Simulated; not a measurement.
# Charge state +2 of Sb_Mg in MgO (Fm-3m), part 2 of 2

One charge state (+2) of a substitutional impurity in MgO (Fm-3m), run in a cell of 54 host atoms with 1 Mg taken out and 1 Sb put in.

Plane-wave PAW DFT, r2SCAN; relaxation and single points of a defect supercell at fixed charge in a uniform background.

So far: Set-up; Relaxation, r2SCAN.

**3. Single point on the relaxed structure**

Level of this step: plane-wave PAW DFT, r2SCAN; single point of a charged defect supercell on the structure relaxed with r2SCAN; PAW set soft_1.

The relaxed structure is kept and the sampling changed to a 2×2×2 shifted mesh. This run also reports how far each state near the gap is spread, and the spin density at the nuclei.

The sampling is now a 2×2×2 shifted mesh.

qp2_M1.point/input.yaml reads:

```yaml
crystal:
  checkpoint: "../qp2_M1.relax.run"
  host: checkpoint
total_charge: 2
basis:
  ecutwfc: 500
  xc_grid: 2
hamiltonian:
  xc: r2scan
  pseudopotentials: { kind: paw, paw: { folder: soft_1 } }
kpoints:
  mp_grid: { grid: [2, 2, 2], shift: [0.5, 0.5, 0.5] }
magnetization:
  spin_polarized: true
  initial_magnetization: 1
  spin_locking: { lock_magnetization: hard }
scf:
  occupations: { method: fermi_dirac, width: 0.01 }
  max_iter: 80
output:
  forces: true
  eigenvalues: true
  charged_corrections:
    epsilon: 3.24
    static_epsilon: 10.37
    defect_position: [0.666667, 0.666667, 0.333333]
  eigenstates: { localisation: true }
  populations: true
  efg: {}
  band_densities: [{ bands: [v1, v1] }, { bands: [c1, c1] }]
  write_density: true
  write_potential: true
  volumetric_format: npy
  elf: true
checkpoint:
  read: "../qp2_M1.relax.run"
  write: "../qp2_M1.point.run"
  compress: false
  write_wavefunctions: false
  write_every: 100000
```

Started as:

```console
$ dft run input.yaml --threads 4 --pin off --max-ram 7536MiB --backend cpu --events-out ev --progress --plain --runs-dir out
```

Numbers of over 12 decimals in the logs are rounded to 6 here.

What it wrote:

```text
[...]
crystal.checkpoint: the structure is that of <dir>, a `relax` run, at its step 5: its result, under r2scan at a charge of 2 e; 54 atoms read, 0 with a starting moment; crystal.structure_sha256 for this input is
Sb: output.efg is read without spin–orbit coupling, which moves field gradients at and beside such atoms by some per cent and up to a factor of two; PAW files take it under magnetization.noncollinear and magnetization.spin_orbit
[...]
Crystal: 54 atoms, lattice volume = 502.776 Å³
Basis set: ecut = 500 eV, 12675 PW (Γ), exchange–correlation on 144×144×144 points (8 copies of the dense FFT grid, shifted against one another)
Bands: 272, of which v1, the nominal top of the filled ones, is band 218 counted from 1 (217 counted from 0)
Symmetry: 1 space group operations
[...]
k-points: 4 of 8 (time reversal used)
[...]
Stability of the state it starts from, as read at its close in the collinear treatment: not read, because the mixer in use, unlike msr1, does not test its closes by its own steps (another_mixer); its run was given moments
Starting moments: Σ|m| = 1 μB on 54 of 54 sites; this step starts from the density that it was given
[...]
SCF iter   9: F=-72042.183305 eV  HF=-72042.183305 eV  |F-HF|=7.13e-10  |Δ(HF+E_count)|=  6.11e-10  Δρ=1.15e-6 (↑1.15e-6 ↓1.10e-6)  dr2=1.66e-8  dr2_τ=3.49e-10  dr2_m=1.84e-10  M=1.000 μB ∫|m|=1.191 μB  ethr=1.27e-11  ⟨swp⟩=7.0  Hψ=10636  notcnv=0
SCF 1 converged in 9 iterations: F = -72042.183305 eV  dr2 = 1.66e-8
[...]
this state was not tested for a lower state beside it, because the mixer in use, unlike msr1, does not test its closes by its own steps (another_mixer; see scf.mixing.algorithm and scf.lower_state_search)
SCF converged after 9 iterations
Magnetization: 1.0000 μB (218.0000 up, 217.0000 down)
Absolute magnetization: 1.1409 μB (∫|ρ↑−ρ↓|, with the PAW one-centre terms)
[...]
Per-site moments (μB) at R_I (Å): [(0.00251299, 0.852411), (0.00313628, 0.848577), (-3.1050977543550395e-5, 0.868059), [... 51 left out ...]
Free energy (F): -72042.183305 eV
[...]
Internal energy: -72042.183305 eV  (E = F + TS)
E sigma→0 (E₀):  -72042.183305 eV
Fermi energy:    11.287118 (↑ 12.780644, ↓ 9.806496) eV
[...]
--- Forces (eV/Å), atoms counted from 1 ---
  atom   1  Mg     0.00525891     0.00374895    -0.01731668
  atom   2  O     -0.00131563    -0.00151962     0.00327236
  [... 12 atoms left out ...]
  atom  15  Mg    -0.00092426    -0.01825754    -0.01510068
  [... 12 atoms left out ...]
  atom  28  O      0.01307021     0.01571306    -0.13351985
  [... 3 atoms left out ...]
  atom  32  O      0.01462165    -0.14508116     0.01011286
  [... 1 atom left out ...]
  atom  34  O      0.13904856    -0.00943583    -0.01528928
  [... 4 atoms left out ...]
  atom  39  Mg    -0.01968452    -0.00042276    -0.01499258
  [... 4 atoms left out ...]
  atom  44  O     -0.14167834     0.01509894     0.01086539
  [... 1 atom left out ...]
  atom  46  O     -0.01411092     0.13679069    -0.01529887
  [... 3 atoms left out ...]
  atom  50  O     -0.01018676    -0.01053584     0.14695210
  atom  51  Sb     0.00132572     0.00545400    -0.00941367
  [... 1 atom left out ...]
  atom  53  Mg    -0.01637972    -0.02179149     0.00130226
  [... 1 atom left out ...]
  max |Σ_I F_I| component: 1.05e-2 eV/Å
--- PAW observables at the nuclei: V_zz in 10²¹ V/m², potentials from the cell's mean, atoms counted from 1 ---
  [... 28 lines on atoms farther from the defect left out ...]
  atom  15  Mg V_zz =    -0.446864   η = 0.7569   by run symmetry: allowed
            electrostatic potential = -1106.217294 V   contact ρ = 7811.493550 e/Å³   contact ρ_s (e/Å³): all electrons -0.009022, valence -0.008970
  [... 24 lines on atoms farther from the defect left out ...]
  atom  28  O  V_zz =    +4.824091   η = 0.0030   by run symmetry: allowed
[...]
atom  32  O  V_zz =    +4.844978   η = 0.0024   by run symmetry: allowed
[...]
atom  34  O  V_zz =    +4.834204   η = 0.0018   by run symmetry: allowed
[...]
atom  39  Mg V_zz =    -0.445682   η = 0.7592   by run symmetry: allowed
[...]
atom  44  O  V_zz =    +4.838696   η = 0.0026   by run symmetry: allowed
[...]
atom  46  O  V_zz =    +4.828706   η = 0.0024   by run symmetry: allowed
[...]
atom  50  O  V_zz =    +4.849590   η = 0.0022   by run symmetry: allowed
[...]
atom  51  Sb V_zz =    -0.009149   η = 0.3888   by run symmetry: allowed
[...]
atom  53  Mg V_zz =    -0.445321   η = 0.7634   by run symmetry: allowed
[...]
--- Charged-cell corrections in eV (Makov–Payne, q = +2.000 e, ε = 3.240 of the electrons, 10.370 with the ions) ---
[...]
E_corr1          = +3.228629  (monopole, q²α_M/2εL)
  F Makov-Payne    = n/a  (the rows are of the electrons' constant alone; dft place-levels tells what screens the charge)
[...]
--- Band table (eV; the first three rows and the last of 8) ---
[...]
[... further k-points left out ...]
--- Löwdin populations: 54 sites ---
  site symbol       q [e]    m [muB]
     0     Mg      8.4265     0.0028
     1      O      7.4170     0.0032
  [... 12 atoms left out ...]
    14     Mg      8.4251     0.0006
  [... 12 atoms left out ...]
    27      O      7.2134     0.0992
  [... 3 atoms left out ...]
    31      O      7.2129     0.0983
  [... 1 atom left out ...]
    33      O      7.2131     0.0988
  [... 4 atoms left out ...]
    38     Mg      8.4251     0.0006
  [... 4 atoms left out ...]
    43      O      7.2130     0.0986
  [... 1 atom left out ...]
    45      O      7.2132     0.0991
  [... 3 atoms left out ...]
    49      O      7.2127     0.0982
    50     Sb     13.3096     0.3460
  [... 1 atom left out ...]
    52     Mg      8.4251     0.0006
  [... 1 atom left out ...]
  spilling = 0.008188 (of n_electrons = 435.000000)
--- Band densities, each state counted as filled ---
  window                                       electrons  max residual (eV)  cut levels
  bands: [v1, v1]                    1.000000 + 1.000000             8.6e-5           0
  bands: [c1, c1]                    1.000000 + 1.000000             5.5e-5           0
```

The job ended after 2.2 min (4 threads of Arm Neoverse V2, shared host; peak memory 3.9 GiB; 8.6 min of CPU time).

Under r2SCAN at a 2×2×2 shifted mesh the largest force component on this structure is 0.15 eV/Å, so it isn't at rest in these settings.

States next to the filling edge at the first k-point, on the run's own zero (eigenstates.tsv). The participation number counts the atoms that a state is spread over, of 54; bands count from 0.

| spin | band | energy (eV) | occupation | participation | largest share on | share |
| --- | --- | --- | --- | --- | --- | --- |
| down | 211 | 7.656 | 1.00 | 20.4 | O54 | 0.06 |
| down | 212 | 7.688 | 1.00 | 25.0 | O6 | 0.06 |
| down | 213 | 7.802 | 1.00 | 22.2 | O24 | 0.08 |
| down | 214 | 7.802 | 1.00 | 22.2 | O2 | 0.07 |
| down | 215 | 8.070 | 1.00 | 25.3 | O26 | 0.05 |
| down | 216 | 8.070 | 1.00 | 25.3 | O26 | 0.05 |
| down | 217 | 11.536 | 0.00 | 7.7 | Sb51 | 0.28 |
| down | 218 | 14.636 | 0.00 | 47.8 | Sb51 | 0.06 |
| down | 219 | 15.386 | 0.00 | 16.8 | Sb51 | 0.19 |
| down | 220 | 15.468 | 0.00 | 10.5 | Sb51 | 0.24 |
| down | 221 | 15.469 | 0.00 | 10.5 | Sb51 | 0.24 |
| up | 212 | 7.678 | 1.00 | 24.4 | O6 | 0.06 |
| up | 213 | 7.793 | 1.00 | 21.4 | O24 | 0.09 |
| up | 214 | 7.793 | 1.00 | 21.4 | O2 | 0.07 |
| up | 215 | 8.057 | 1.00 | 24.6 | O26 | 0.06 |
| up | 216 | 8.057 | 1.00 | 24.6 | O26 | 0.06 |
| up | 217 | 10.852 | 1.00 | 7.4 | Sb51 | 0.28 |
| up | 218 | 14.523 | 0.00 | 37.6 | Sb51 | 0.09 |
| up | 219 | 15.087 | 0.00 | 8.7 | Sb51 | 0.28 |
| up | 220 | 15.088 | 0.00 | 8.7 | Sb51 | 0.28 |
| up | 221 | 15.111 | 0.00 | 17.7 | Sb51 | 0.19 |
| up | 222 | 16.499 | 0.00 | 50.0 | O26 | 0.03 |

Under r2SCAN at the first k-point of a 2×2×2 shifted mesh, the highest filled state is spin up, spread over 7 of 54 atoms, and the lowest empty one, 0.68 eV above it, is spin down, spread over 8 of 54 atoms.

Löwdin populations of the atoms near the centre, and their excess over far atoms of the same element, which can also hold differences between inequivalent host sites (the log counts sites from 0):

| atom | distance from the centre (Å) | electrons | excess |
| --- | --- | --- | --- |
| Sb51 | 0.00 | 13.310 | - |
| O34 | 2.11 | 7.213 | -0.205 |
| O50 | 2.11 | 7.213 | -0.205 |
| O46 | 2.11 | 7.213 | -0.204 |
| O32 | 2.11 | 7.213 | -0.205 |
| O28 | 2.11 | 7.213 | -0.204 |
| O44 | 2.11 | 7.213 | -0.205 |
| Mg53 | 3.05 | 8.425 | -0.005 |

The largest moments in the atoms' spheres: Sb51 0.17, O28 0.10, O46 0.10, O34 0.10, O44 0.10, O32 0.10 μB.

Isotropic hyperfine couplings from the contact spin densities (Fermi contact term with core polarisation, no dipolar part), the largest:

| atom | isotope | distance from the centre (Å) | contact spin density (e/Å³) | A (MHz) |
| --- | --- | --- | --- | --- |
| Sb51 | 121Sb | 0.00 | 113 | 18008.4 |
| O28 | 17O | 2.11 | 1.08 | -96.9 |
| O46 | 17O | 2.11 | 1.08 | -96.8 |
| O34 | 17O | 2.11 | 1.07 | -96.5 |
| O44 | 17O | 2.11 | 1.07 | -96.4 |
| O32 | 17O | 2.11 | 1.07 | -96.1 |
| O50 | 17O | 2.11 | 1.07 | -96.0 |
| Mg29 | 25Mg | 4.25 | 0.0938 | -3.8 |
| Mg11 | 25Mg | 4.24 | 0.0937 | -3.8 |
| Mg23 | 25Mg | 4.24 | 0.0935 | -3.8 |

Spin density in the ac plane at fractional y = 0.667, through the centre, with atoms of Mg and Sb within 0.45 Å of it.

Ten even steps from '_' (-0.15 e/Å³) to '@' (0.07 e/Å³), each cell a mean:
```
**************************************************
**************************************************
**************************************************
**************************************************
**************************************************
**************************************************
**************************************************
**************************************************
**************************************************
**************************************************
**************************************************
**************************************************
**************************##%%%%%%##**************
**************************%%@@@@@@@@##************
**************************%%@@##++%%@@##**********
**************************##@@**__::%%@@##********
**************************##%%@@==::##@@##********
****************************##%%@@%%@@@@%%********
******************************##%%@@@@%%##********
**********************************########********
**************************************************
**************************************************
**************************************************
**************************************************
```
Columns run along a (8.9 Å), rows up along c (8.9 Å). Atoms in or near the plane, at fractional coordinates: Mg at (0.01, 0.99), Mg at (0.01, 0.33), Mg at (0.00, 0.67), Mg at (0.33, 0.00), Mg at (0.32, 0.33), Mg at (0.32, 0.67), Mg at (0.67, 0.99), Sb at (0.67, 0.33), Mg at (0.67, 0.67).

ELF in the ac plane at fractional y = 0.667, through the centre, with atoms of Mg and Sb within 0.45 Å of it. It is the smooth field of the valence electrons, not physical close to the nuclei.

Ten even steps from '_' (0.03) to '@' (0.33), each cell a mean:
```
==##**__::::__**######__..::__****++@@....::....%%
##@@++__==##--..++%%++__--##++..++%%%%....####::..
__..____--@@%%--________::##@@==__....__..**@@**..
..::::::..==++--....--::..--**==....::::..::++++::
__==%%**::________::##%%--..______..++%%++..__..__
....##%%==__--++::__++@@**..__++==..::%%##::__::--
%%::..==--__##%%%%++..====..::@@%%##::::==::__%%@@
--%%..__..__++##--%%::__..____@@--++##__....__##++
**@@==__::::__##%%@@**__....__--%%##@@....::....%%
**##--__++##==..==**::__::++==__::++++__..****::..
________==@@%%--________::++**--________..**@@**..
..::--::..==**==....--::::==++++--::::::..::****::
__==%%**::__....__::++++==++####**====**==......__
....**%%==__::--..__==**++##@@##%%%%****++::__..--
%%--..==--__##@@%%--__--==##%%--..++%%**==::__**@@
--%%::__..__****--@@..__::**%%::....++%%==..__++##
**%%**__::....##**%%**__::==####..__::%%**--....%%
++%%==__==##--..++%%--__--++**%%##++++@@##++++::__
________--@@%%::________::++**++##%%%%%%**++**++..
..----::..==**--....----..::++----==****==--====..
..==%%##::__..____::##%%==......__::==**==......__
__::##@@==__..--::__++@@**..__::..__::**++::____::
%%::..==--__++@@%%++__--==..::@@@@++__::--..__**@@
==%%::__..__==##--%%--__..__..@@==##++__....__**##
```
Columns run along a (8.9 Å), rows up along c (8.9 Å). Atoms in or near the plane, at fractional coordinates: Mg at (0.01, 0.99), Mg at (0.01, 0.33), Mg at (0.00, 0.67), Mg at (0.33, 0.00), Mg at (0.32, 0.33), Mg at (0.32, 0.67), Mg at (0.67, 0.99), Sb at (0.67, 0.33), Mg at (0.67, 0.67).

Electrostatic potential energy in the ac plane at fractional y = 0.667, through the centre, with atoms of Mg and Sb within 0.45 Å of it. With pseudopotentials it is smooth inside the atoms' cores, unlike the true potential.

Values in eV, 13 rows by 16 columns, each cell a mean:
```
-61 -28   7  10  -4 -48 -37   4  11   2 -43 -55  -5  11   9 -18
  3   2   8  11  11   7   4   8  11  11   7   0   5  11  12  10
  9  11  11   7   2   7  11  12  10   4   3   9  11  11   7   5
-32   5  11   2 -44 -49  -3  11   9 -19 -58 -23   8  10  -4 -47
-70 -19   9   9 -21 -67 -33   6  11  -1 -51 -59  -4  10   5 -39
 -7  -2   9  12  10   0  -2   7  11  10   4  -5   4  11  12   7
 10  11  11  10   9  10  11  10   7   2   4   9  11  11  10   9
-14   8  11   3 -23 -16   7  10   0 -23 -26 -12   7  10   2 -24
-75 -20   8   5 -43 -76 -24   7   4 -22 -31 -31 -12   8   3 -48
-28 -16   7  11   3 -26 -19   6  10   2 -20 -28 -18   5  10   1
 10   9  10  11  11  10   9  10  11  10   7   1   2   8  10  11
  5  11  12   7  -5  -1  10  12   9   1  -1   8  11  10   5  -3
-54  -4  10   5 -40 -67 -17   9   9 -19 -65 -31   7  11   0 -51
```
Columns run along a (8.9 Å; values clipped at the 3rd and 97th percentile), rows up along c (8.9 Å). Atoms in or near the plane, at fractional coordinates: Mg at (0.01, 0.99), Mg at (0.01, 0.33), Mg at (0.00, 0.67), Mg at (0.33, 0.00), Mg at (0.32, 0.33), Mg at (0.32, 0.67), Mg at (0.67, 0.99), Sb at (0.67, 0.33), Mg at (0.67, 0.67).

From the caveats of place-levels on the r2SCAN run of this state at a 2×2×2 shifted mesh, each cut to its opening words:

- charge +2 (1 μB): it parts from the run at its places by a charge that spreads by about 1.8 Å along one vector (1.3 Å or more is wide), by its potential at epsilon 3.24, taken [...]
- charge +2 (1 μB): its alignment with the host at atomic sites is doubtful: the cell is too small to show whether the defect's potential has decayed: take a larger one
- charge +2 (1 μB): flagged: stability check not made

**4. Outcome**

- charge: +2
- total moment: 1.00 μB, locked in the input
- energy gained in the first finished relaxation of this state as set up: 1.91 eV, from the randomly displaced start
- largest displacement from the ideal sites: 0.08 Å
- neighbours of Sb51: O 2.11, O 2.11, O 2.11, O 2.11, O 2.11, O 2.11 Å
- correction by place-levels, image charge and alignment (r2SCAN): 1.91 eV
- move of Sb51 off its site: 0.00 Å
- highest filled state at the first k-point: spin up, spread over 7 of 54 atoms
- lowest empty state at the first k-point: 0.68 eV above it, spin down, spread over 8 of 54 atoms
- largest moment in an atom's sphere: 0.17 μB on Sb51
- largest contact hyperfine coupling: 18008 MHz (121Sb, Sb51)

In words: At charge +2 the cell relaxes by 1.91 eV from its start (a figure that depends in part on that start) in its first finished relaxation; after the last one (r2SCAN) atoms stand up to 0.08 Å from the ideal sites; at the first k-point the highest filled state is spread over 7 of 54 atoms and the lowest empty one lies 0.68 eV above it. place-levels (r2SCAN) holds charge +2 at 1 μB, and puts (+2/+1) at 2.11 eV above the valence top, with a gap of 5.68 eV. The energy fell by 1.909 eV from the randomly displaced start; against the sites as typed, Mg37 ends farthest off, by 0.08 Å, once the mean shift is taken out. Against a neutral run at the same places, place-levels reads the difference in charge as wide (1.80 Å where it is widest against the cell, wide from 1.26 Å); the carrier so read can be that of either run. What this leaves open: the images are only 8.9 Å apart; r2SCAN makes the gap too small and tends to spread out bound carriers; spin–orbit coupling, which can matter with heavy atoms, is left out; force components of up to 0.15 eV/Å remain in a run at the final settings.

[Logs are printed without paths, hosts, clocks, repeated set-up lines and the standing remarks that a program may print on its own settings, such as how far it seeks lower states.]

[Hosts, paths, dates, database ids (printed as entryN), source tags and the programs' standing remarks are cut or masked in the printed files.]

[A defect's name tells the site on which it was built; relaxed atoms can leave that site.]

[For some hosts the program warned that the k-mesh of the response run may be too coarse for force constants and the static dielectric constant; such warnings are not shown here.]
